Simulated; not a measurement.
## Collinear magnetic orders of CrN

Does CrN prefer parallel or opposed moments?

Method: PBEsol with U = 3.5 eV on Cr d; plane-wave spin-polarised DFT, collinear, default PAW files, self-consistent single point.

This is a report of a sequence of runs, with most program output left out.

In doubt: warnings of the run leave room for a lower electronic state (step 2), so energies may not be the lowest and differences between runs may mislead.

## (1) The starting structure

Symmetry: C2/m, No. 12, monoclinic system. The conventional cell has a = 4.974 Å, b = 2.981 Å, c = 5.153 Å, α = 90.00°, β = 110.52°, γ = 90.00°. Nearest to Cr lie 6 N at 2.04 to 2.12 Å. Nearest to N lie 6 Cr at 2.04 to 2.10 Å. N has 6 Cr at 2.05 to 2.12 Å nearest. Farther neighbours and most contacts between anions are not listed.

As a file:

```cif
data_structure
_symmetry_space_group_name_H-M 'P 1'
_symmetry_Int_Tables_number 1
_cell_length_a 5.0968
_cell_length_b 5.0968
_cell_length_c 4.9737
_cell_angle_alpha 97.674
_cell_angle_beta 97.674
_cell_angle_gamma 34.011
_cell_volume 71.56
loop_
_atom_site_label
_atom_site_type_symbol
_atom_site_fract_x
_atom_site_fract_y
_atom_site_fract_z
_atom_site_occupancy
Cr1 Cr 0.37386 0.37386 0.13668 1
Cr2 Cr 0.62614 0.62614 0.86332 1
Cr3 Cr 0.12624 0.12624 0.36338 1
Cr4 Cr 0.87376 0.87376 0.63662 1
N5 N 0.00000 0.00000 0.00000 1
N6 N 0.75007 0.75007 0.24997 1
N7 N 0.50000 0.50000 0.50000 1
N8 N 0.24993 0.24993 0.75003 1
```

## (2) Run 1 (ferro ++++)

A self-consistent run from these starting moments shows which magnetic state they lead to.

All moments start parallel, the simplest order.

The input, input.yaml:

```yaml
crystal:
  lattice:
    - [4.8739258912, -1.4906390778, 0.0]
    - [4.8739258912, 1.4906390778, 0.0]
    - [-0.6945029, 0.0, 4.9249628251]
  atoms:
    - { symbol: Cr, position: [0.373864, 0.373864, 0.136682], spin: 3.0 }
    - { symbol: Cr, position: [0.626136, 0.626136, 0.863318], spin: 3.0 }
    - { symbol: Cr, position: [0.1262445, 0.1262445, 0.363382], spin: 3.0 }
    - { symbol: Cr, position: [0.8737555, 0.8737555, 0.636618], spin: 3.0 }
    - { symbol: "N", position: [0.0, 0.0, 0.0] }
    - { symbol: "N", position: [0.750072, 0.750072, 0.249966] }
    - { symbol: "N", position: [0.5, 0.5, 0.5] }
    - { symbol: "N", position: [0.249928, 0.249928, 0.750034] }
magnetization:
  spin_polarized: true
kpoints:
  mp_grid: { grid: [12, 12, 6] }
hamiltonian:
  xc: pbesol
  hubbard:
    sites: [{ species: Cr, l: d, u_eff: 3.5 }]
    projectors: ortho-atomic
scf:
  occupations: { method: fermi_dirac, width: 0.02 }
checkpoint:
  write: ground.run
  compress: false
  write_wavefunctions: false
  write_every: 100000
output:
  write_density: true
  write_potential: true
  elf: true
  volumetric_format: npy
```

Launch:

```console
$ dft run input.yaml --threads 4 --pin off --max-ram 8192MiB --backend cpu --events-out ev --progress --plain --runs-dir out
```

Run time: 54 s. Hardware: 4 threads of Arm Neoverse V2, shared host; peak memory 1.8 GiB; 3.5 min of CPU time.

Site moment by atom:

| atom | site moment (μB) |
| --- | --- |
| Cr1 | 2.55 |
| Cr2 | 2.55 |
| Cr3 | 2.55 |
| Cr4 | 2.55 |
| N5 | -0.10 |
| N6 | -0.10 |
| N7 | -0.10 |
| N8 | -0.10 |

The run ends ferromagnetic, with moments up to 2.55 μB.

Spin density in the ac plane at fractional y = 0.000, with atoms of N within 0.2 Å of it.

Ten even steps from '0' (-0.1 e/Å³) to '9' (1.9 e/Å³), each cell a mean:
```
00000000000000
00000000000000
00000000012110
00000000015731
00000000139941
00111000136421
01233100012110
02486200000000
12694100000000
01242000000000
00011000000000
00000000000000
00000000000000
```
Columns run along a (5.1 Å), rows up along c (5.0 Å). Atoms in or near the plane, at fractional coordinates: N at (0.00, 0.00).

Valence density in the ac plane at fractional y = 0.000, with atoms of N within 0.2 Å of it. It is the smooth field of the valence electrons, not physical close to the nuclei.

Ten steps, logarithmic in the rise over the least value, from '0' (0.12 × 1e0 e/Å³) to '9' (8.90 × 1e0 e/Å³), each cell a mean:
```
76421221101357
54222333211345
21113454334543
10012454358973
00012333379973
11222222368852
12576311234421
14898522322100
15898534432000
24675345532001
44332234432123
76421122222246
77421111111357
```
Columns run along a (5.1 Å), rows up along c (5.0 Å). Atoms in or near the plane, at fractional coordinates: N at (0.00, 0.00).

ELF in the ac plane at fractional y = 0.000, with atoms of N within 0.2 Å of it. It is the smooth field of the valence electrons, not physical close to the nuclei.

Ten even steps from '0' (0.09) to '9' (0.82), each cell a mean:
```
59710012101596
98300266410269
42002799512213
00014898327851
00003675149961
00000121048630
00254101112200
02798215530000
03896148862000
11352179962001
75200278720037
89720134200289
17830000000595
```
Columns run along a (5.1 Å), rows up along c (5.0 Å). Atoms in or near the plane, at fractional coordinates: N at (0.00, 0.00).

## (3) Run 2 (antiferro +−−+)

Opposed moments come next; the k mesh has the same density, so that energies compare.

The shells start from the occupation matrices of the lowest run so far, in the hope that the orders share one orbital state.

The input, input.yaml:

```yaml
crystal:
  lattice:
    - [4.8739258912, -1.4906390778, 0.0]
    - [4.8739258912, 1.4906390778, 0.0]
    - [-0.6945029, 0.0, 4.9249628251]
  atoms:
    - { symbol: Cr, position: [0.373864, 0.373864, 0.136682], spin: 3.0 }
    - { symbol: Cr, position: [0.626136, 0.626136, 0.863318], spin: -3.0 }
    - { symbol: Cr, position: [0.1262445, 0.1262445, 0.363382], spin: -3.0 }
    - { symbol: Cr, position: [0.8737555, 0.8737555, 0.636618], spin: 3.0 }
    - { symbol: "N", position: [0.0, 0.0, 0.0] }
    - { symbol: "N", position: [0.750072, 0.750072, 0.249966] }
    - { symbol: "N", position: [0.5, 0.5, 0.5] }
    - { symbol: "N", position: [0.249928, 0.249928, 0.750034] }
magnetization:
  spin_polarized: true
kpoints:
  mp_grid: { grid: [12, 12, 6] }
hamiltonian:
  xc: pbesol
  hubbard:
    occupation_matrices:
      a0_more:
        matrix:
          - [0.717, 0.2674, 0.0, -0.0769, 0.0]
          - [0.2674, 0.7249, 0.0, 0.0748, 0.0]
          - [0.0, 0.0, 0.889, 0.0, -0.2118]
          - [-0.0769, 0.0748, 0.0, 0.9652, 0.0]
          - [0.0, 0.0, -0.2118, 0.0, 0.5318]
      a0_less:
        matrix:
          - [0.1705, -0.0771, 0.0, 0.0211, 0.0]
          - [-0.0771, 0.168, 0.0, -0.021, 0.0]
          - [0.0, 0.0, 0.1221, 0.0, 0.0619]
          - [0.0211, -0.021, 0.0, 0.0985, 0.0]
          - [0.0, 0.0, 0.0619, 0.0, 0.2242]
      a1_more:
        matrix:
          - [0.717, 0.2674, 0.0, -0.0769, 0.0]
          - [0.2674, 0.7249, 0.0, 0.0748, 0.0]
          - [0.0, 0.0, 0.889, 0.0, -0.2118]
          - [-0.0769, 0.0748, 0.0, 0.9652, 0.0]
          - [0.0, 0.0, -0.2118, 0.0, 0.5318]
      a1_less:
        matrix:
          - [0.1705, -0.0771, 0.0, 0.0211, 0.0]
          - [-0.0771, 0.168, 0.0, -0.021, 0.0]
          - [0.0, 0.0, 0.1221, 0.0, 0.0619]
          - [0.0211, -0.021, 0.0, 0.0985, 0.0]
          - [0.0, 0.0, 0.0619, 0.0, 0.2242]
      a2_more:
        matrix:
          - [0.717, 0.2673, 0.0, -0.0768, 0.0]
          - [0.2673, 0.725, 0.0, 0.0746, 0.0]
          - [0.0, 0.0, 0.8891, 0.0, -0.2118]
          - [-0.0768, 0.0746, 0.0, 0.9653, 0.0]
          - [0.0, 0.0, -0.2118, 0.0, 0.5319]
      a2_less:
        matrix:
          - [0.1705, -0.0772, 0.0, 0.021, 0.0]
          - [-0.0772, 0.1679, 0.0, -0.021, 0.0]
          - [0.0, 0.0, 0.122, 0.0, 0.0619]
          - [0.021, -0.021, 0.0, 0.0984, 0.0]
          - [0.0, 0.0, 0.0619, 0.0, 0.2241]
      a3_more:
        matrix:
          - [0.717, 0.2673, 0.0, -0.0768, 0.0]
          - [0.2673, 0.725, 0.0, 0.0746, 0.0]
          - [0.0, 0.0, 0.8891, 0.0, -0.2118]
          - [-0.0768, 0.0746, 0.0, 0.9653, 0.0]
          - [0.0, 0.0, -0.2118, 0.0, 0.5319]
      a3_less:
        matrix:
          - [0.1705, -0.0772, 0.0, 0.021, 0.0]
          - [-0.0772, 0.1679, 0.0, -0.021, 0.0]
          - [0.0, 0.0, 0.122, 0.0, 0.0619]
          - [0.021, -0.021, 0.0, 0.0984, 0.0]
          - [0.0, 0.0, 0.0619, 0.0, 0.2241]
    sites:
      - { site: 0, l: d, u_eff: 3.5, starting_ns: [{ spin: up, occupation_matrix: a0_more }, { spin: down, occupation_matrix: a0_less }] }
      - { site: 1, l: d, u_eff: 3.5, starting_ns: [{ spin: up, occupation_matrix: a1_less }, { spin: down, occupation_matrix: a1_more }] }
      - { site: 2, l: d, u_eff: 3.5, starting_ns: [{ spin: up, occupation_matrix: a2_less }, { spin: down, occupation_matrix: a2_more }] }
      - { site: 3, l: d, u_eff: 3.5, starting_ns: [{ spin: up, occupation_matrix: a3_more }, { spin: down, occupation_matrix: a3_less }] }
    projectors: ortho-atomic
scf:
  occupations: { method: fermi_dirac, width: 0.02 }
  lower_state_search: "off"
checkpoint:
  write: ground.run
  compress: false
  write_wavefunctions: false
  write_every: 100000
```

Elapsed: 83 s, on 4 threads; peak memory 1.7 GiB.

Site moment by atom:

| atom | site moment (μB) |
| --- | --- |
| Cr1 | 2.46 |
| Cr2 | -2.46 |
| Cr3 | -2.46 |
| Cr4 | 2.46 |
| N5 | 0.00 |
| N6 | 0.00 |
| N7 | 0.00 |
| N8 | 0.00 |

The run ends antiferromagnetic, with moments up to 2.46 μB, 77.5 meV an atom below the first run in free energy.

## (4) Order 3, typed as antiferro +−+−

The shells start from the occupation matrices of the lowest run so far, in the hope that the orders share one orbital state.

The input, input.yaml:

```yaml
crystal:
  lattice:
    - [4.8739258912, -1.4906390778, 0.0]
    - [4.8739258912, 1.4906390778, 0.0]
    - [-0.6945029, 0.0, 4.9249628251]
  atoms:
    - { symbol: Cr, position: [0.373864, 0.373864, 0.136682], spin: 3.0 }
    - { symbol: Cr, position: [0.626136, 0.626136, 0.863318], spin: -3.0 }
    - { symbol: Cr, position: [0.1262445, 0.1262445, 0.363382], spin: 3.0 }
    - { symbol: Cr, position: [0.8737555, 0.8737555, 0.636618], spin: -3.0 }
    - { symbol: "N", position: [0.0, 0.0, 0.0] }
    - { symbol: "N", position: [0.750072, 0.750072, 0.249966] }
    - { symbol: "N", position: [0.5, 0.5, 0.5] }
    - { symbol: "N", position: [0.249928, 0.249928, 0.750034] }
magnetization:
  spin_polarized: true
kpoints:
  mp_grid: { grid: [12, 12, 6] }
hamiltonian:
  xc: pbesol
  hubbard:
    occupation_matrices:
      a0_more:
        matrix:
          - [0.7209, 0.2771, 0.0, -0.0698, 0.0]
          - [0.2771, 0.6922, 0.0, 0.0693, 0.0]
          - [0.0, 0.0, 0.8978, 0.0, -0.2054]
          - [-0.0698, 0.0693, 0.0, 0.9639, 0.0]
          - [0.0, 0.0, -0.2054, 0.0, 0.4941]
      a0_less:
        matrix:
          - [0.186, -0.0728, 0.0, 0.0265, 0.0]
          - [-0.0728, 0.1731, 0.0, -0.0181, 0.0]
          - [0.0, 0.0, 0.143, 0.0, 0.0643]
          - [0.0265, -0.0181, 0.0, 0.1174, 0.0]
          - [0.0, 0.0, 0.0643, 0.0, 0.2292]
      a1_more:
        matrix:
          - [0.7209, 0.2771, 0.0, -0.0698, 0.0]
          - [0.2771, 0.6922, 0.0, 0.0693, 0.0]
          - [0.0, 0.0, 0.8978, 0.0, -0.2054]
          - [-0.0698, 0.0693, 0.0, 0.9639, 0.0]
          - [0.0, 0.0, -0.2054, 0.0, 0.4941]
      a1_less:
        matrix:
          - [0.186, -0.0728, 0.0, 0.0265, 0.0]
          - [-0.0728, 0.1731, 0.0, -0.0181, 0.0]
          - [0.0, 0.0, 0.143, 0.0, 0.0643]
          - [0.0265, -0.0181, 0.0, 0.1174, 0.0]
          - [0.0, 0.0, 0.0643, 0.0, 0.2292]
      a2_more:
        matrix:
          - [0.7209, 0.2771, 0.0, -0.0696, 0.0]
          - [0.2771, 0.6923, 0.0, 0.0692, 0.0]
          - [0.0, 0.0, 0.8978, 0.0, -0.2054]
          - [-0.0696, 0.0692, 0.0, 0.964, 0.0]
          - [0.0, 0.0, -0.2054, 0.0, 0.494]
      a2_less:
        matrix:
          - [0.186, -0.0728, 0.0, 0.0264, 0.0]
          - [-0.0728, 0.1731, 0.0, -0.0181, 0.0]
          - [0.0, 0.0, 0.143, 0.0, 0.0643]
          - [0.0264, -0.0181, 0.0, 0.1174, 0.0]
          - [0.0, 0.0, 0.0643, 0.0, 0.229]
      a3_more:
        matrix:
          - [0.7209, 0.2771, 0.0, -0.0696, 0.0]
          - [0.2771, 0.6923, 0.0, 0.0692, 0.0]
          - [0.0, 0.0, 0.8978, 0.0, -0.2054]
          - [-0.0696, 0.0692, 0.0, 0.964, 0.0]
          - [0.0, 0.0, -0.2054, 0.0, 0.494]
      a3_less:
        matrix:
          - [0.186, -0.0728, 0.0, 0.0264, 0.0]
          - [-0.0728, 0.1731, 0.0, -0.0181, 0.0]
          - [0.0, 0.0, 0.143, 0.0, 0.0643]
          - [0.0264, -0.0181, 0.0, 0.1174, 0.0]
          - [0.0, 0.0, 0.0643, 0.0, 0.229]
    sites:
      - { site: 0, l: d, u_eff: 3.5, starting_ns: [{ spin: up, occupation_matrix: a0_more }, { spin: down, occupation_matrix: a0_less }] }
      - { site: 1, l: d, u_eff: 3.5, starting_ns: [{ spin: up, occupation_matrix: a1_less }, { spin: down, occupation_matrix: a1_more }] }
      - { site: 2, l: d, u_eff: 3.5, starting_ns: [{ spin: up, occupation_matrix: a2_more }, { spin: down, occupation_matrix: a2_less }] }
      - { site: 3, l: d, u_eff: 3.5, starting_ns: [{ spin: up, occupation_matrix: a3_less }, { spin: down, occupation_matrix: a3_more }] }
    projectors: ortho-atomic
scf:
  occupations: { method: fermi_dirac, width: 0.02 }
  lower_state_search: "off"
checkpoint:
  write: ground.run
  compress: false
  write_wavefunctions: false
  write_every: 100000
```

The job ended after 83 s (4 threads; peak memory 1.7 GiB; 5.5 min of CPU time).

Site moment by atom:

| atom | site moment (μB) |
| --- | --- |
| Cr1 | 2.44 |
| Cr2 | -2.44 |
| Cr3 | 2.44 |
| Cr4 | -2.44 |
| N5 | 0.00 |
| N6 | -0.01 |
| N7 | 0.00 |
| N8 | 0.01 |

The run ends antiferromagnetic, with moments up to 2.44 μB, 69.3 meV an atom below the first run in free energy.

## (5) Order 4, typed as antiferro q=(0,1/2,1/2) +−−++−−+

Wavevectors q are in fractions of the reciprocal vectors of the first cell as typed.

To compare like with like, the orbital state of the lowest run so far is carried over.

The cell is doubled to 16 atoms to hold this order.

Changes to input.yaml since step 4:

```diff
@@ -3,13 +3,21 @@
     - [4.8739258912, -1.4906390778, 0.0]
-    - [4.8739258912, 1.4906390778, 0.0]
-    - [-0.6945029, 0.0, 4.9249628251]
+    - [9.7478517824, 2.9812781556, 0.0]
+    - [4.1794229912, 1.4906390778, 4.9249628251]
   atoms:
-    - { symbol: Cr, position: [0.373864, 0.373864, 0.136682], spin: 3.0 }
-    - { symbol: Cr, position: [0.626136, 0.626136, 0.863318], spin: -3.0 }
-    - { symbol: Cr, position: [0.1262445, 0.1262445, 0.363382], spin: 3.0 }
-    - { symbol: Cr, position: [0.8737555, 0.8737555, 0.636618], spin: -3.0 }
+    - { symbol: Cr, position: [0.373864, 0.118591, 0.136682], spin: 3.0 }
+    - { symbol: Cr, position: [0.373864, 0.618591, 0.136682], spin: -3.0 }
+    - { symbol: Cr, position: [0.626136, 0.881409, 0.863318], spin: -3.0 }
+    - { symbol: Cr, position: [0.626136, 0.381409, 0.863318], spin: 3.0 }
+    - { symbol: Cr, position: [0.1262445, 0.88143125, 0.363382], spin: 3.0 }
+    - { symbol: Cr, position: [0.1262445, 0.38143125, 0.363382], spin: -3.0 }
+    - { symbol: Cr, position: [0.8737555, 0.11856875, 0.636618], spin: -3.0 }
+    - { symbol: Cr, position: [0.8737555, 0.61856875, 0.636618], spin: 3.0 }
     - { symbol: "N", position: [0.0, 0.0, 0.0] }
-    - { symbol: "N", position: [0.750072, 0.750072, 0.249966] }
+    - { symbol: "N", position: [0.0, 0.5, 0.0] }
+    - { symbol: "N", position: [0.750072, 0.250053, 0.249966] }
+    - { symbol: "N", position: [0.750072, 0.750053, 0.249966] }
+    - { symbol: "N", position: [0.5, 0.0, 0.5] }
     - { symbol: "N", position: [0.5, 0.5, 0.5] }
-    - { symbol: "N", position: [0.249928, 0.249928, 0.750034] }
+    - { symbol: "N", position: [0.249928, 0.749947, 0.750034] }
+    - { symbol: "N", position: [0.249928, 0.249947, 0.750034] }
 magnetization:
@@ -17,3 +25,3 @@
 kpoints:
-  mp_grid: { grid: [12, 12, 6] }
+  mp_grid: { grid: [11, 6, 6] }
 hamiltonian:
@@ -80,5 +88,9 @@
       - { site: 0, l: d, u_eff: 3.5, starting_ns: [{ spin: up, occupation_matrix: a0_more }, { spin: down, occupation_matrix: a0_less }] }
-      - { site: 1, l: d, u_eff: 3.5, starting_ns: [{ spin: up, occupation_matrix: a1_less }, { spin: down, occupation_matrix: a1_more }] }
-      - { site: 2, l: d, u_eff: 3.5, starting_ns: [{ spin: up, occupation_matrix: a2_more }, { spin: down, occupation_matrix: a2_less }] }
-      - { site: 3, l: d, u_eff: 3.5, starting_ns: [{ spin: up, occupation_matrix: a3_less }, { spin: down, occupation_matrix: a3_more }] }
+      - { site: 1, l: d, u_eff: 3.5, starting_ns: [{ spin: up, occupation_matrix: a0_less }, { spin: down, occupation_matrix: a0_more }] }
+      - { site: 2, l: d, u_eff: 3.5, starting_ns: [{ spin: up, occupation_matrix: a1_less }, { spin: down, occupation_matrix: a1_more }] }
+      - { site: 3, l: d, u_eff: 3.5, starting_ns: [{ spin: up, occupation_matrix: a1_more }, { spin: down, occupation_matrix: a1_less }] }
+      - { site: 4, l: d, u_eff: 3.5, starting_ns: [{ spin: up, occupation_matrix: a2_more }, { spin: down, occupation_matrix: a2_less }] }
+      - { site: 5, l: d, u_eff: 3.5, starting_ns: [{ spin: up, occupation_matrix: a2_less }, { spin: down, occupation_matrix: a2_more }] }
+      - { site: 6, l: d, u_eff: 3.5, starting_ns: [{ spin: up, occupation_matrix: a3_less }, { spin: down, occupation_matrix: a3_more }] }
+      - { site: 7, l: d, u_eff: 3.5, starting_ns: [{ spin: up, occupation_matrix: a3_more }, { spin: down, occupation_matrix: a3_less }] }
     projectors: ortho-atomic
```

Elapsed: 83 s, on 4 threads; peak memory 4.2 GiB.

The run ends antiferromagnetic, with moments up to 2.46 μB, 70.5 meV an atom below the first run in free energy.

(Continued in part 2 of 2.)

[Logs and program files are shortened in this print: banners, set-up blocks, solver, clock and traceback lines can be left out without a mark of their own.]

[Logs are printed without paths, hosts, clocks, repeated set-up lines and the standing remarks that a program may print on its own settings, such as how far it seeks lower states.]

[Hosts, paths, dates, database ids (printed as entryN), source tags and the programs' standing remarks are cut or masked in the printed files.]

[Where a cell is said to come from a database of computed structures, the database is the Materials Project.]
